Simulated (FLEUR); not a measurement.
# Calculated records

```json
{"subject": "Magnetic state of Mn3ZnC from several starts", "lattice_ang": [[3.8755, 0.0, 0.0], [0.0, 3.8755, 0.0], [0.0, 0.0, 3.8755]], "atoms": [["Mn", 0.0, 0.5, 0.5], ["Mn", 0.5, 0.5, 0.0], ["Mn", 0.5, 0.0, 0.5], ["Zn", 0.0, 0.0, 0.0], ["C", 0.5, 0.5, 0.5]], "method": "PBE; all-electron FLAPW, Dirac cores, scalar-relativistic bands", "program": "FLEUR MaX-R8.1", "settings_of_one_run": "kmax 4.4 1/bohr, gmax 13.2 1/bohr, muffin tin radii Mn: 2.28, Zn: 2.77, C: 1.29 bohr, lmax Mn: [8, 6], Zn: [10, 8], C: [6, 4], hist occupations, smearing width 0.05 eV, mixer Anderson, mixing 0.05, max iterations 90, stop 2.00e-5 me/bohr³, collinear spin, 8×8×8 k-mesh, mesh matched on, starting moments 3.5 3.5 3.5 0 0 μB", "cost": "3 runs, 7 min in all on 4 MPI ranks of Arm Neoverse V2, shared host (the runs of this entry)", "notes": "The run is spin-polarised, with a total moment of 6.97 μB a cell. Only 3 starts were tried; other patterns of signs, canted and longer-period orders were not.", "results": {"lowest_state_found": "ferromagnetic (initial ferro +++)", "largest_site_spin_moment": "2.39 μB", "next_finished_state": "ferrimagnetic, 70.8 meV a seeded atom higher", "energy_gained_by_spin_polarisation": "296 meV a seeded atom"}}
```

[Logs and program files are shortened in this print: banners, set-up blocks, solver, clock and traceback lines can be left out without a mark of their own.]

[Logs are printed without paths, hosts, clocks, repeated set-up lines and the standing remarks that a program may print on its own settings, such as how far it seeks lower states.]

[Hosts, paths, dates, database ids (printed as entryN), source tags and the programs' standing remarks are cut or masked in the printed files.]

[Where a cell is said to come from a database of computed structures, the database is the Materials Project.]
